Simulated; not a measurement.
# NbC (Niobocarbide, Fm-3m): optical mode 1 T1u, moving along [110] against strain, fitted and tested on a withheld row

System: NbC (Niobocarbide, Fm-3m), 1 C and 1 Nb in the cell. From the study “NbC (Niobocarbide, Fm-3m) under uniaxial strain along [110]”.

Method: DFT PBEsol, scalar-relativistic, plane waves, PAW; PAW set soft_1. Settings shared by all rows: cutoff 420 eV, 16×16×16 k-mesh. These are harmonic frequencies at zero temperature: anharmonic shifts, linewidths and thermal expansion are left out. The runs are without spin polarisation, although the cell has an odd electron count. The PAW files were made for PBE; the program adapts parts of them to the functional of the run, but their partial waves stay those of PBE, an approximation that was not tested in this session. Only the zone centre was solved, so an instability at another wavevector cannot show here.

Optical modes are counted from below at rest and tracked from member to member by their patterns, and modes that stay within 0.3 cm⁻¹ of each other stand once; labels, where given, are those at rest; the edges not held and the atoms are relaxed in each cell; all runs use 16×16×16 k points and Methfessel-Paxton smearing of 0.2 eV.

The table, with one value held back:

```tsv
strain (%)	optical mode 1 T1u, moving along [110] (cm⁻¹)
-4	580.95
-3	572.59
-2	564.15
-1	555.20
0	545.13
1	?
2	520.33
3	506.86
4	494.49
```

Q: Choose a law, fit it, and give the withheld optical mode 1 T1u, moving along [110] (strain = 1 %).

**Law.** A mode that keeps its pattern shifts smoothly with strain, linearly at first; a cubic holds the slope and its change. In symbols, ω = c0 + c1 x + c2 x² + c3 x³, x in %, with optical mode 1 T1u, moving along [110] in cm⁻¹.

**Fit.** Least squares on 8 rows gives c0 = 544.319, c1 = -11.0918, c2 = -0.43946 and c3 = 0.017576.

```tsv
strain (%)	computed	fit	computed − fit
-4	580.95	580.530	0.420
-3	572.59	573.165	-0.575
-2	564.15	564.604	-0.454
-1	555.20	554.954	0.246
0	545.13	544.319	0.811
2	520.33	520.518	-0.188
3	506.86	507.563	-0.703
4	494.49	494.045	0.445
```

At zero strain the mode shifts by -11.1 cm⁻¹, or -2.04 %, for each percent of strain.

**Prediction.** At strain = 1 % the law predicts 532.805 cm⁻¹. The computed value is 533.44 cm⁻¹, 0.635 above the prediction (0.1 % of it). The row lies between fitted rows, so this is an interpolation. The miss is about equal to the rms residual of the fit, 0.519.

Wall times in the study that this comes from, which may hold more runs than are used here (PBEsol, NbC, 2 atoms, k-mesh 16×16×16, cutoff 420 eV), all on 4 threads of Arm Neoverse N1, shared host:

| run | runs | wall time |
| --- | --- | --- |
| cell relaxation | 10 | 4.4 to 40 s each |
| DFPT phonons | 9 | 15 to 63 s each |

[Logs are printed without paths, hosts, clocks, repeated set-up lines and the standing remarks that a program may print on its own settings, such as how far it seeks lower states.]

[Hosts, paths, dates, database ids (printed as entryN), source tags and the programs' standing remarks are cut or masked in the printed files.]
